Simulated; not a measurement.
An input for the program (Ta3N5 (Cmcm)):

```yaml
crystal:
  lattice:
    - [1.9431, -5.1059, 0.0]
    - [1.9431, 5.1059, 0.0]
    - [0.0, 0.0, 10.2624]
  atoms:
    - { symbol: Ta, position: [0.8029, 0.1971, 0.25] }
    - { symbol: Ta, position: [0.1971, 0.8029, 0.75] }
    - { symbol: Ta, position: [0.86545, 0.13455, 0.55906] }
    - { symbol: Ta, position: [0.13455, 0.86545, 0.05906] }
    - { symbol: Ta, position: [0.13455, 0.86545, 0.44094] }
    - { symbol: Ta, position: [0.86545, 0.13455, 0.94094] }
    - { symbol: "N", position: [0.23678, 0.76322, 0.25] }
    - { symbol: "N", position: [0.76322, 0.23678, 0.75] }
    - { symbol: "N", position: [0.95299, 0.04701, 0.11949] }
    - { symbol: "N", position: [0.04701, 0.95299, 0.61949] }
    - { symbol: "N", position: [0.04701, 0.95299, 0.88051] }
    - { symbol: "N", position: [0.95299, 0.04701, 0.38051] }
    - { symbol: "N", position: [0.69138, 0.30862, 0.07378] }
    - { symbol: "N", position: [0.30862, 0.69138, 0.57378] }
    - { symbol: "N", position: [0.30862, 0.69138, 0.92622] }
    - { symbol: "N", position: [0.69138, 0.30862, 0.42622] }
kpoints:
  mp_grid: { grid: [4, 4, 2] }
hamiltonian:
  xc: r2scan
scf:
  occupations: { method: fixed }
gw:
  n_empty_bands: 849
  ecut_chi: 150.0
  qp_bands: [v4, c4]
  qp_kpoints: band_edges
  screening: { model: contour_deformation }
```

```sh
dft run input.yaml --threads 3 --pin off --max-ram 64512MiB --backend cuda --events-out ev --progress --plain --runs-dir out --devices 1 --max-vram 24GiB  # rebuilt from the run's record
```

Estimate wall time and host memory on 1 × NVIDIA H100 80GB HBM3 (shared by 3 runs) with 3 threads of AMD EPYC 7R13 (Zen 3), shared host.

It took 63 s; on shared hardware allow 31 s to 2.1 min. Peak host memory was 4.3 GiB. The sizes that set the cost: 5109 plane waves a state, 14 irreducible k points, 913 bands summed, 853 plane waves in the screening and 8 SCF cycles.

The screening grows as filled bands × empty bands × pairs of k points, times the square of the screening basis for the matrix.

[Paths, hosts, dates, memory and timing lines, banners, echoed tables and standing remarks are left out of the program output.]

[Logs are printed without paths, hosts, clocks, repeated set-up lines and the standing remarks that a program may print on its own settings, such as how far it seeks lower states.]

[Runs of the session that timed out or met a known fault of the program may be left out.]

[Cells called generated may have been cut or substituted from an entry of the Crystallography Open Database or the Materials Project.]

[Hosts, paths, dates, database ids (printed as entryN), source tags and the programs' standing remarks are cut or masked in the printed files.]
